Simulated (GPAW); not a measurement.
**Core-hole calculation of the Se K edge in CdSe (F-43m)**

How does the Se K edge of CdSe (F-43m) move when the bonds are compressed or stretched?

Method: X-ray absorption from dipole matrix elements to empty bands, plane-wave PAW PBE, in GPAW 26.7.0.

## Step 1: Starting point

Symmetry: F-43m, No. 216, cubic system. Conventional cell: a = 6.141 Å, b = 6.141 Å, c = 6.141 Å, α = 90.00°, β = 90.00°, γ = 90.00°. Cd has 4 Se at 2.66 Å nearest. Nearest to Se lie 4 Cd at 2.66 Å. Farther neighbours and most contacts between anions are not listed.

## Step 2: Ground state of the crystal

A plain self-consistent run shows whether there is a gap, which decides the set-up of the core-hole run.

The input, scf.py:

```python
import numpy as np
from ase import Atoms
from ase.parallel import parprint, paropen
from gpaw import GPAW, PW, FermiDirac, Mixer, MixerDif, setup_paths
from gpaw.test import gen
setup_paths.insert(0, '.')
gen('Se', name='nch1s', xcname='PBE', corehole=(1, 0, 0), write_xml=True)
from gpaw.mpi import world
world.barrier()

atoms = Atoms('CdSe',
    cell=[[0, 3.0702712, 3.0702712],
     [3.0702712, 0, 3.0702712],
     [3.0702712, 3.0702712, 0]],
    scaled_positions=[[0, 0, 0],
     [0.25, 0.25, 0.25]],
    pbc=True)
atoms.calc = calc = GPAW(legacy_gpaw=True, mode=PW(430), xc='PBE', setups={1: 'nch1s'},
    kpts={'size': (7, 7, 7), 'gamma': True}, occupations=FermiDirac(0.05),
    charge=0, mixer=Mixer(0.1, 5, 50), maxiter=150,
    convergence={'density': 0.0001}, txt='scf.txt')
energy = atoms.get_potential_energy() + calc.get_reference_energy()
ef = calc.get_fermi_level()
out = dict(energy=energy, fermi=ef, forces=atoms.get_forces().tolist())
parprint(f'all-electron energy {energy:.4f} eV, Fermi level {ef:.4f} eV')
ev = np.array([[calc.get_eigenvalues(k, s) for k in range(len(calc.get_ibz_k_points()))] for s in range(calc.get_number_of_spins())])
out['homo'], out['lumo'], out['counts'] = ev[ev < ef].max(), ev[ev > ef].min(), sorted(set((ev < ef).sum((0, 2)).tolist()))
out['filled'] = (ev[:, 0] < ef).sum(1).tolist()
import json
with paropen('out.json', 'w') as f:
    json.dump(out, f)
```

Launch:

```bash
> OMP_NUM_THREADS=1 mpirun -n 2 gpaw python scf.py
```

Numbers of over 12 decimals in the logs are rounded to 6 here.

Output:

```text
Input parameters:
  convergence: {density: 0.0001}
  kpts: {gamma: True,
         size: (7, 7, 7)}
  maxiter: 150
  mixer: {backend: pulay,
          beta: 0.1,
          method: separate,
          nmaxold: 5,
          weight: 50}
  mode: {ecut: 430.0,
         name: pw}
  occupations: {fixmagmom: False,
                name: fermi-dirac,
                width: 0.05}
  setups: {1: nch1s}
  xc: PBE

Initialize ...

[... PAW data sets ...]

Reference energy: -218276.651313  # eV

Spin-paired calculation

[... convergence settings ...]
Symmetries present (total): 24
  [... symmetry matrices ...]

343 k-points: 7 x 7 x 7 Monkhorst-Pack grid
20 k-points in the irreducible part of the Brillouin zone
       k-points in crystal coordinates                weights
   0:     0.00000000    0.00000000    0.00000000          1/343
   1:     0.14285714    0.14285714    0.00000000          6/343
   2:     0.14285714    0.14285714    0.14285714          8/343
   3:     0.28571429    0.14285714    0.14285714         12/343
   4:     0.28571429    0.28571429    0.00000000          6/343
   5:     0.28571429    0.28571429    0.14285714         24/343
   6:     0.28571429    0.28571429    0.28571429          8/343
   7:     0.42857143   -0.28571429   -0.28571429         12/343
   8:     0.42857143    0.28571429   -0.42857143         48/343
   9:     0.42857143    0.28571429   -0.28571429         24/343
          ...
  19:     0.42857143    0.42857143    0.42857143          8/343

Wave functions: Plane wave expansion
  Cutoff energy: 430.000 eV
  Number of coefficients (min, max): 1161, 1211
  Pulay-stress correction: 0.000000 eV/Ang^3 (de/decut=0.000000)
  Using FFTW library
  Wavefunction extrapolation:
    Improved wavefunction reuse through dual PAW basis

Occupation numbers: Fermi-Dirac:
  width: 0.0500  # eV

Eigensolver
   Davidson(niter=2)

Densities:
  Coarse grid: 21*21*21 grid
  Fine grid: 42*42*42 grid
  Total Charge: 0.000000

Density mixing:
  Method: separate
  Backend: pulay
  Linear mixing parameter: 0.1
  old densities: 5
  Width of damping distribution: 1.1
  Damping of long wavelength oscillations: 50

[... Hamiltonian set-up ...]
Number of atoms: 2
Number of atomic orbitals: 13
Number of bands in calculation: 13
Number of valence electrons: 18
Bands to converge: occupied

... initialized

Initializing position-dependent things.

Density initialized from atomic densities
Creating initial wave functions:
  13 bands from LCAO basis set

            Se

       Cd

Atomic positions and initial magnetic moments

Positions:
   0 Cd     0.000000    0.000000    0.000000    ( 0.0000,  0.0000,  0.0000)
   1 Se     1.535136    1.535136    1.535136    ( 0.0000,  0.0000,  0.0000)

Unit cell:
           periodic     x           y           z      points  spacing
  1. axis:    yes    0.000000    3.070271    3.070271    21     0.1688
  2. axis:    yes    3.070271    0.000000    3.070271    21     0.1688
  3. axis:    yes    3.070271    3.070271    0.000000    21     0.1688

  Lengths:   4.342019   4.342019   4.342019
  Angles:   60.000000  60.000000  60.000000

Effective grid spacing dv^(1/3) = 0.1842

iter:   1    -5.983880
iter:   2    -5.837156   -2.24  -1.17
iter:   3    -5.633103   -1.49  -1.25
iter:   4    -5.633729   -3.02  -1.62
iter:   5    -5.628700c  -3.42  -1.84
iter:   6    -5.628275c  -3.28  -2.65
iter:   7    -5.627697c  -4.31  -2.54
iter:   8    -5.627729c  -5.47  -3.28
iter:   9    -5.627713c  -5.30  -3.24
iter:  10    -5.627713c  -6.53  -4.15c
iter:  11    -5.627713c  -7.63c -4.30c

Converged after 11 iterations.

Dipole moment: (-3.177207, -3.177207, -3.177207) |e|*Ang

Energy contributions relative to reference atoms: (reference = -218276.651313)

Kinetic:        +18.483939
Potential:      -16.846777
External:        +0.000000
XC:              -7.339146
Entropy (-ST):   -0.000034
Local:           +0.074288
SIC:             +0.000000
--------------------------
Free energy:     -5.627730
Extrapolated:    -5.627713

Showing only first 2 kpts
 Kpt  Band  Eigenvalues  Occupancy
  0     7      3.33550    1.99559
  0     8      3.33550    1.99559
  0     9      3.87886    0.01713
  0    10      9.24606    0.00000

  1     7      2.92823    2.00000
  1     8      2.92823    2.00000
  1     9      5.43948    0.00000
  1    10      8.40993    0.00000

Fermi level: 3.64130

Gap: 0.543 eV
Transition (v -> c):
  (s=0, k=0, n=8, [0.00, 0.00, 0.00]) -> (s=0, k=0, n=9, [0.00, 0.00, 0.00])
No difference between direct/indirect transitions

Forces in eV/Ang:
  0 Cd    0.00000    0.00000   -0.00000
  1 Se    0.00000    0.00000   -0.00000
Scalar-relativistic atomic PBE calculation for Se (Selenium, Z=34)
Core hole in 1s state (1s occupation: 2.0)
600 radial gridpoints.
|------------------------------------------------|
|------------------------------------------------|
[... the atom generator's iteration count ...]

Energy contributions:
-------------------------
Kinetic:    +2477.789467
XC:           -87.790224
Potential:  -4819.259293
-------------------------
Total:      -2429.260050

state      eigenvalue         ekin         rmax
-----------------------------------------------
1s^2.0 :  -459.242753   587.200225        0.029
2s^2.0 :   -59.035804   114.329805        0.165
2p^6.0 :   -51.951958   111.151680        0.132
3s^2.0 :    -7.842399    26.895981        0.502
3p^6.0 :    -5.622421    24.303443        0.500
3d^10.0:    -1.952373    19.200755        0.453
4s^2.0 :    -0.634914     3.625453        1.511
4p^4.0 :    -0.239319     2.237064        1.809
-----------------------------------------------
(units: Bohr and Hartree)

Generating PAW setup
Kinetic energy of the core from tauc = 2492.234148
Cutoffs:
rc(s)=1.600
rc(p)=1.900
rc(d)=1.600
rc(vbar)=1.440
rc(comp)=1.600
rc(nct)=1.900

Kinetic energy of the core states: 2461.590304
Charge: 0.0
Core electrons: 28.0
Valence electrons: 6.0
Pseudo-core charge: 1.078259
Shape function alpha=3.906
Pseudo-electron charge 7.368440
state    eigenvalue         norm
--------------------------------
4s(2) :    -0.634914     1.091049
*s    :     0.365086
4p(4) :    -0.239319     1.027021
*p    :     0.760681
*d    :     0.000000
--------------------------------

Diagonalizing with gridspacing h=0.050

state   all-electron     PAW
-------------------------------
4s:      -0.634914    -0.635422
4p:      -0.239319    -0.239692
*d:                    0.039336
*f:                    0.072876
-------------------------------
all-electron energy -218282.2790 eV, Fermi level 3.6413 eV
```

It took 7.2 s on 2 MPI ranks of Arm Neoverse V1, shared host; peak memory 0.17 GiB; 14 s of CPU time.

The mesh shows a gap of 0.54 eV, so the hole is first treated in a charged cell, without the excited electron.

## Step 3: Reference energy of the supercell

The photon energy needs a difference of total energies, so the cell and mesh of the coming hole run are first run without a hole.

scf.py: that of step 2 with these lines changed.

```diff
@@ -10,11 +10,17 @@
 
-atoms = Atoms('CdSe',
-    cell=[[0, 3.0702712, 3.0702712],
-     [3.0702712, 0, 3.0702712],
-     [3.0702712, 3.0702712, 0]],
+atoms = Atoms('Cd4Se4',
+    cell=[[0, -6.1405424, 0],
+     [-6.1405424, 0, 0],
+     [0, 0, -6.1405424]],
     scaled_positions=[[0, 0, 0],
-     [0.25, 0.25, 0.25]],
+     [0.5, 0, 0.5],
+     [0, 0.5, 0.5],
+     [0.5, 0.5, 0],
+     [0.75, 0.75, 0.75],
+     [0.25, 0.75, 0.25],
+     [0.75, 0.25, 0.25],
+     [0.25, 0.25, 0.75]],
     pbc=True)
-atoms.calc = calc = GPAW(legacy_gpaw=True, mode=PW(430), xc='PBE', setups={1: 'nch1s'},
-    kpts={'size': (7, 7, 7), 'gamma': True}, occupations=FermiDirac(0.05),
+atoms.calc = calc = GPAW(legacy_gpaw=True, mode=PW(430), xc='PBE', setups={4: 'nch1s'},
+    kpts={'size': (3, 3, 3), 'gamma': True}, occupations=FermiDirac(0.02),
     charge=0, mixer=Mixer(0.1, 5, 50), maxiter=150,
```

Output:

```text
Input parameters:
  convergence: {density: 0.0001}
  kpts: {gamma: True,
         size: (3, 3, 3)}
  maxiter: 150
  mixer: {backend: pulay,
          beta: 0.1,
          method: separate,
          nmaxold: 5,
          weight: 50}
  mode: {ecut: 430.0,
         name: pw}
  occupations: {fixmagmom: False,
                name: fermi-dirac,
                width: 0.02}
  setups: {4: nch1s}
  xc: PBE

Initialize ...

[...]
4s(2) :    -0.634914     1.091049
*s    :     0.365086
4p(4) :    -0.239319     1.027021
*p    :     0.760681
*d    :     0.000000
--------------------------------

Diagonalizing with gridspacing h=0.050

state   all-electron     PAW
-------------------------------
4s:      -0.634914    -0.635422
4p:      -0.239319    -0.239692
*d:                    0.039336
*f:                    0.072876
-------------------------------
all-electron energy -873129.0995 eV, Fermi level 3.6208 eV
[key lines of the parts left out:]
Converged after 15 iterations.
Dipole moment: (0.000004, 0.000004, 0.000004) |e|*Ang
Free energy:    -22.496783
Fermi level: 3.62080
```

Elapsed: 21 s, on 2 MPI ranks; peak memory 0.24 GiB; 42 s of CPU time.

Reference energy: -873129.100 eV with the cores included.

(Continued in part 2 of 3.)

[Banner, clock and machine lines of the logs are left out without a mark of their own.]

[Logs are printed without paths, hosts, clocks, repeated set-up lines and the standing remarks that a program may print on its own settings, such as how far it seeks lower states.]

[Hosts, paths, dates, database ids (printed as entryN), source tags and the programs' standing remarks are cut or masked in the printed files.]

[Lists of maxima count a maximum above −3 eV only where it reaches 4 % of the highest in the window and stands out from its surroundings by 2 % of it (1.5 % where it reaches 55 %); shoulders and weaker maxima are passed over, and of the rest the first, up to two pre-edge ones and the few strongest are named.]
